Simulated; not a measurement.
# SnO2 (P4_2/mnm):H_i (bond centre, by O), thermodynamic levels from a 72-atom cell

Wanted: the transition levels of a hydrogen interstitial in SnO2 (P4_2/mnm), from a cell of 72 host atoms with 1 H put in.

Calculated with an electronic-structure code; place-levels on r2SCAN runs: charge-transition levels and formation energies with image-charge correction and potential alignment at the atomic sites; PAW set soft_1.

**What experiment says.**

For SnO2, rutile (bulk crystal), “Study on the Photocatalytic Properties of Flower-Shaped SnO2” (2022, pmc:9565917) quotes earlier work: band gap (experimental gap quoted from earlier work) 3.6 eV [literature value quoted in passing in the paper's theory part; sample, method and …].

This is a report of a sequence of runs, with most program output left out.

### Step 1. The structure

The cell holds 73 atoms: 24 Sn, 48 O and 1 H. Its edges and angles: a = 9.516 Å, b = 9.516 Å, c = 9.602 Å, α = 90.0°, β = 90.0°, γ = 90.0°. It derives from SnO2 (space group P4_2/mnm). Nearest the centre at fractional (0.326, 0.674, 0.500): H73 at 0.00 Å, O28 at 1.03 Å, Sn25 at 1.03 Å, O29 at 2.31 Å, O35 at 2.31 Å, O36 at 2.31 Å, O30 at 2.31 Å, Sn62 at 2.83 Å.

The host's dielectric constants go in as inputs: (4.60, 4.60, 4.91) for the electrons alone, (13.48, 13.48, 10.42) with the ions, from a response run on this crystal (DFPT, PBEsol) at that run's own cell.

The cell's shortest repeat is 9.5 Å.

### Step 2. Charge states

Levels follow from differences of total energies between charge states, each relaxed by itself.

Each atom starts 0.05 Å or so off its site in a random direction: a symmetric start keeps its symmetry, and would miss off-centre moves and Jahn–Teller distortions. Forces are taken at one point at (¼, ¼, ¼). The cell holds 1 electron more than the neutral one, with a uniform background that keeps it neutral on the whole.

The sampling was tested on the host first: at the k-points planned (1x1x1 shifted 0.25 0.25 0.25) its energy lies 0.000 eV an atom from the dense-mesh value, under the bound of 0.02 eV set for this test; that bounds the host's error, not the defect's.

One state's input; the others differ in charge, spin, start and seed, and in occupations where the table says so.

The input, qm1.relax/input.yaml:

```yaml
crystal:
  lattice:
    - [9.51550307, 0.0, 0.0]
    - [0.0, 9.51550307, 0.0]
    - [0.0, 0.0, 9.60204439]
  atoms:
    - { symbol: Sn, position: [0.25, 0.25, 0.16666667] }
    - { symbol: Sn, position: [0.0, 0.0, 0.0] }
[... 6 atom lines left out ...]
    - { symbol: O, position: [0.09702862, 0.40297138, 0.5] }
[... 2 atom lines left out ...]
    - { symbol: O, position: [0.34702862, 0.34702862, 0.33333333] }
[... 5 atom lines left out ...]
    - { symbol: O, position: [0.34702862, 0.34702862, 0.66666667] }
    - { symbol: Sn, position: [0.25, 0.75, 0.16666667] }
[... 2 atom lines left out ...]
    - { symbol: O, position: [0.40297138, 0.59702862, 0.16666667] }
[... 2 atom lines left out ...]
    - { symbol: Sn, position: [0.25, 0.75, 0.5] }
[... 1 atom line left out ...]
    - { symbol: O, position: [0.09702862, 0.90297138, 0.5] }
    - { symbol: O, position: [0.40297138, 0.59702862, 0.5] }
    - { symbol: O, position: [0.15297138, 0.65297138, 0.33333333] }
    - { symbol: O, position: [0.34702862, 0.84702862, 0.33333333] }
    - { symbol: Sn, position: [0.25, 0.75, 0.83333333] }
[... 2 atom lines left out ...]
    - { symbol: O, position: [0.40297138, 0.59702862, 0.83333333] }
    - { symbol: O, position: [0.15297138, 0.65297138, 0.66666667] }
    - { symbol: O, position: [0.34702862, 0.84702862, 0.66666667] }
[... 25 atom lines left out ...]
    - { symbol: Sn, position: [0.5, 0.5, 0.33333333] }
    - { symbol: O, position: [0.59702862, 0.90297138, 0.5] }
[... 1 atom line left out ...]
    - { symbol: O, position: [0.65297138, 0.65297138, 0.33333333] }
[... 2 atom lines left out ...]
    - { symbol: Sn, position: [0.5, 0.5, 0.66666667] }
[... 2 atom lines left out ...]
    - { symbol: O, position: [0.65297138, 0.65297138, 0.66666667] }
[... 1 atom line left out ...]
    - { symbol: H, position: [0.326493, 0.673507, 0.5] }
  host:
    repeats: [2, 2, 3]
    atoms:
      - { symbol: Sn, position: [0.5, 0.5, 0.5] }
      - { symbol: Sn, position: [0.0, 0.0, 0.0] }
      - { symbol: O, position: [0.19405723, 0.80594277, 0.5] }
      - { symbol: O, position: [0.80594277, 0.19405723, 0.5] }
      - { symbol: O, position: [0.30594277, 0.30594277, 0.0] }
      - { symbol: O, position: [0.69405723, 0.69405723, 0.0] }
total_charge: -1
basis:
  ecutwfc: 500
  xc_grid: 2
hamiltonian:
  xc: r2scan
  pseudopotentials: { kind: paw, paw: { folder: soft_1 } }
kpoints:
  mp_grid: { grid: [1, 1, 1], shift: [0.25, 0.25, 0.25] }
scf:
  occupations: { method: fixed }
  max_iter: 60
output:
  forces: true
  charged_corrections:
    epsilon: [4.6, 4.6, 4.91]
    static_epsilon: [13.48, 13.48, 10.42]
    defect_position: [0.326493, 0.673507, 0.5]
relax:
  f_tol: 0.02
  max_steps: 80
  random_displacement: { amplitude: 0.05, seed: 5342 }
checkpoint:
  write: "../qm1.relax.run"
  compress: false
  write_wavefunctions: true
  write_every: 100000
```

The run is started by

```sh
$ dft run input.yaml --threads 8 --pin off --max-ram 15073MiB --backend cpu --events-out ev --progress --plain --runs-dir out
```

The relaxed structure is kept and the sampling changed to a 2×2×2 shifted mesh.

The run of this state that the levels use, under r2SCAN:

The input, qm1.point/input.yaml:

```yaml
crystal:
  checkpoint: "../qm1.relax.run"
  host: checkpoint
total_charge: -1
basis:
  ecutwfc: 500
  xc_grid: 2
hamiltonian:
  xc: r2scan
  pseudopotentials: { kind: paw, paw: { folder: soft_1 } }
kpoints:
  mp_grid: { grid: [2, 2, 2], shift: [0.5, 0.5, 0.5] }
scf:
  occupations: { method: fermi_dirac, width: 0.01 }
  max_iter: 60
output:
  forces: true
  eigenvalues: true
  charged_corrections:
    epsilon: [4.6, 4.6, 4.91]
    static_epsilon: [13.48, 13.48, 10.42]
    defect_position: [0.326493, 0.673507, 0.5]
  eigenstates: { localisation: true }
  populations: true
  band_densities: [{ bands: [v1, v1] }, { bands: [c1, c1] }]
  write_density: true
  write_potential: true
  volumetric_format: npy
  elf: true
checkpoint:
  read: "../qm1.relax.run"
  write: "../qm1.point.run"
  compress: false
  write_wavefunctions: false
  write_every: 100000
```

Relaxations under r2SCAN at one point at (¼, ¼, ¼); times on 8 threads of Arm Neoverse N1, shared host:

```tsv
charge	moment (μB)	occupations	outcome	steps	largest displacement against the far atoms (Å)	time
−1	0	fixed	converged	14	1.51	5.9 min
0	1	fixed	converged	13	1.51	12 min
+1	0	fixed	converged	14	1.51	5.8 min
```

Single points under r2SCAN at a 2×2×2 shifted mesh; times on 8 threads of Arm Neoverse N1, shared host:

```tsv
charge	moment (μB)	occupations	outcome	time
−1	0	fermi-dirac	converged	3.1 min
0	1	fermi-dirac	converged	6.5 min
+1	0	fermi-dirac	converged	2.5 min
```

Distances (Å) from H73 to the nearest atoms after relaxation with r2SCAN:

```tsv
charge	moment (μB)	1.	2.	3.	4.	5.	6.
−1	0	O 0.99	O 2.07	O 2.32	O 2.33	Sn 2.42	O 2.50
0	1	O 0.98	O 2.08	O 2.32	O 2.33	Sn 2.42	O 2.50
+1	0	O 0.99	O 2.09	O 2.32	O 2.32	Sn 2.42	O 2.50
```

### Step 3. Placing the levels, r2SCAN

A charged cell interacts with its images and the background, and its potential has another zero than the host's. place-levels removes the first by a point-charge model, screened by the static dielectric constant since the ions have relaxed around the charge, and the second by comparing potentials at atoms far from the defect.

The host is a run of the defect-free crystal in the same cutoffs, grids and k-points, so that basis and sampling errors cancel in part in the differences. The host is run in a cell of 6 atoms on a matching mesh. Its band edges are searched through the zone by a band path, so the gap is smaller than, or equal to, that on the mesh. Chemical potentials are energies per atom of H (H2 molecule), run with the same functional and cutoff.

The input, levels.point.yaml:

```yaml
host:
  run: host.point.run
states: [qm1.point.run, q0_M1.point.run, qp1.point.run]
geometry_from:
  qm1.point.run: qm1.relax.run
  q0_M1.point.run: q0_M1.relax.run
  qp1.point.run: qp1.relax.run
  host.point.run: host.relax.run
chemical_potentials:
  H:
    energy: -15.945394
    dataset: "<sha256 of the dataset>"
epsilon: [4.6, 4.6, 4.91]
static_epsilon: [13.48, 13.48, 10.42]
vertical:
  - { from: qm1.point.run, to: qm1.point_neutral.run }
  - { from: qp1.point.run, to: qp1.point_neutral.run }
```

The run is started by

```sh
$ dft place-levels levels.point.yaml -- --threads 8 --pin off --max-ram 15073MiB
```

Elapsed: 0.5 s, on 8 threads of Arm Neoverse N1, shared host.

Levels between the charges placed, in eV above the valence top:

```tsv
	gap (eV)	(+1/0)	(0/−1)
r2SCAN	1.80	1.81	1.80
```

Corrections by state:

```tsv
charge	moment (μB)	image terms and alignment (eV)	band filling (eV)	ε used	over the lowest of its charge, as the program ranks them, band filling apart (eV)
+1	0.0	0.186	-	principal values (10.42, 13.48, 13.48)	0.000
0	1.0	0.000	-0.853	-	0.000
−1	0.0	-0.017	-1.911	principal values (10.42, 13.48, 13.48)	0.000
```

The charged structures listed were also run neutral, and place-levels reads from each pair, by the potential or the spins, how wide the charge is by which they differ; that can be the carrier of either run.

```tsv
charge	rms radius (Å)	spread where it is widest against the cell (Å)	wide from (Å)	reading
+1	7.0	4.13	1.66	wide
−1	7.0	4.13	1.66	wide
```

The neutral runs of these pairs need not share the spin of the lowest neutral state, and very wide values only mean spread over the cell.

From the program's caveats on the states, each cut to its opening words:

- charge +1, −1: it parts from the run at its places by a charge that spreads by about 4.1 Å along one vector (1.7 Å or more is wide), by its potential at epsilon [4.6, 4.6, [...]
- charge +1: its displacements don't fall off away from the defect: farther atoms stand 0.019 Å off the host's places
- charge 0 (1 μB): a band-filling correction moves a carrier to the host's band edge, which changes its energy by -0.853 eV
- charge 0 (1 μB): its displacements don't fall off away from the defect: farther atoms stand 0.021 Å off the host's places
- charge 0 (1 μB): flagged: stability check not made
- charge −1: a band-filling correction moves a carrier to the host's band edge, which changes its energy by -1.911 eV
- charge −1: its alignment with the host at atomic sites is doubtful: the mean over the far sites moves by -0.0502 eV from their farther parts to their nearer, more than [...]
- charge −1: its displacements don't fall off away from the defect: farther atoms stand 0.023 Å off the host's places

The host's formation energy from the elements is -1.867 eV per atom; it sets how far the chemical potentials can move.

Formation energies (eV), O-rich (Δμ(O) = 0.00 eV, Δμ(Sn) = -5.60 eV, Δμ(H) = 0.00 eV):

```tsv
charge	Fermi level at the valence top	at the conduction bottom
+1	-1.77	0.03
0	0.04	0.04
−1	1.84	0.04
```

Formation energies (eV), Sn-rich (Δμ(Sn) = 0.00 eV, Δμ(O) = -2.80 eV, Δμ(H) = 0.00 eV):

```tsv
charge	Fermi level at the valence top	at the conduction bottom
+1	-1.77	0.03
0	0.04	0.04
−1	1.84	0.04
```

### Step 4. Effect of the sampling

The relaxations' own energies give the levels at their sampling, for comparison.

The input, levels.relax_mesh.yaml:

```yaml
host:
  run: host.relax.run
states: [qm1.relax.run, q0_M1.relax.run, qp1.relax.run]
chemical_potentials:
  H:
    energy: -15.945394
    dataset: "<sha256 of the dataset>"
```

The run is started by

```sh
$ dft place-levels levels.relax_mesh.yaml -- --threads 8 --pin off --max-ram 15073MiB
```

The job ended after 0.18 s (8 threads).

Levels between neighbouring charges, in eV above the valence top:

```tsv
	gap (eV)	(+1/0)	(0/−1)
one point at (¼, ¼, ¼)	1.80	1.81	1.80
a 2×2×2 shifted mesh	1.80	1.81	1.80
```

Going from one point at (¼, ¼, ¼) to a 2×2×2 shifted mesh moves formation energies against the elements by up to 0.00 eV; band-filling terms, which differ between samplings, are in these energies.

### Step 5. What came out

- gap of the host: 1.80 eV (r2SCAN)
- level (plus 1/0): 1.81 eV above the valence top, past the conduction bottom, not a change between lowest states (2.66 eV above the valence top without the band-filling term)
- level (0/minus 1): 1.80 eV above the valence top, at the conduction bottom, not a change between lowest states (2.85 eV above the valence top without the band-filling term)
- lowest of the charges placed, just above the valence top (0.02 eV): +1
- lowest of the charges placed, just below the conduction bottom (0.02 eV): +1
- lowest formation energy at mid-gap of the charges run, O-rich: -0.87 eV
- lowest formation energy at mid-gap of the charges run, Sn-rich: -0.87 eV

What this shows: Of the charges placed (−1, 0 and +1), +1 is the lowest from 0.02 eV above the valence top to 0.02 eV below the conduction bottom, a gap of 1.80 eV. Charges above +1 were not placed, so these runs say nothing of levels that involve them. States placed: +1 at 0 μB; 0 at 1 μB; −1 at 0 μB. Other spin states or structures, where not listed, weren't placed. The program finds carriers beyond a band edge of the host and adds a band-filling term at charge −1 (-1.91 eV) and 0 (-0.85 eV); steps to such a charge show no bound level, and a defect level inside a band would be read the same way. At charge −1, 0 and +1 the atom put in ends up to 1.5 Å from its starting place, so the name tells the start alone and the levels can join different sites. H is taken at its element; compounds, which aren't counted here, bound the chemical potentials and would shift these formation energies. Going from one point at (¼, ¼, ¼) to a 2×2×2 shifted mesh moves formation energies against the elements by up to 0.00 eV; band-filling terms, which differ between samplings, are in these energies. Levels were also placed, and are left out here, under PBEsol at 1x1x1 shifted 0.25 0.25 0.25, since its corrections are too large to trust. The program doubts the alignment of potentials for at least one state, a sign that the cell is small. Limits: r2SCAN makes the gap too small and tends to spread out bound carriers; where a gas molecule sets a chemical potential or the host's formation energy, its binding is uncorrected; spin–orbit coupling, which can matter with heavy atoms, is left out.

Computed beside measured:

| quantity | measured | r2SCAN |
| --- | --- | --- |
| band gap (least gap of the host) (eV) | 3.6 | 1.80 (-1.80 eV) |

Measured values from pmc:9565917 (2022).

**Verdict.** The band gap is off by -1.80 eV. Local and semilocal functionals usually give gaps below the measured ones. Spin-orbit coupling, left out here, can change the gap with such heavy elements. Zero-point and thermal motion shift the measured gap.

[Logs are printed without paths, hosts, clocks, repeated set-up lines and the standing remarks that a program may print on its own settings, such as how far it seeks lower states.]

[Hosts, paths, dates, database ids (printed as entryN), source tags and the programs' standing remarks are cut or masked in the printed files.]

[Where a table of states has a column of steps, it counts the stored structures, which are thinned; the runs took as many ionic steps or more.]

[A defect's name tells the site on which it was built; relaxed atoms can leave that site.]

[For some hosts the program warned that the k-mesh of the response run may be too coarse for force constants and the static dielectric constant; such warnings are not shown here.]
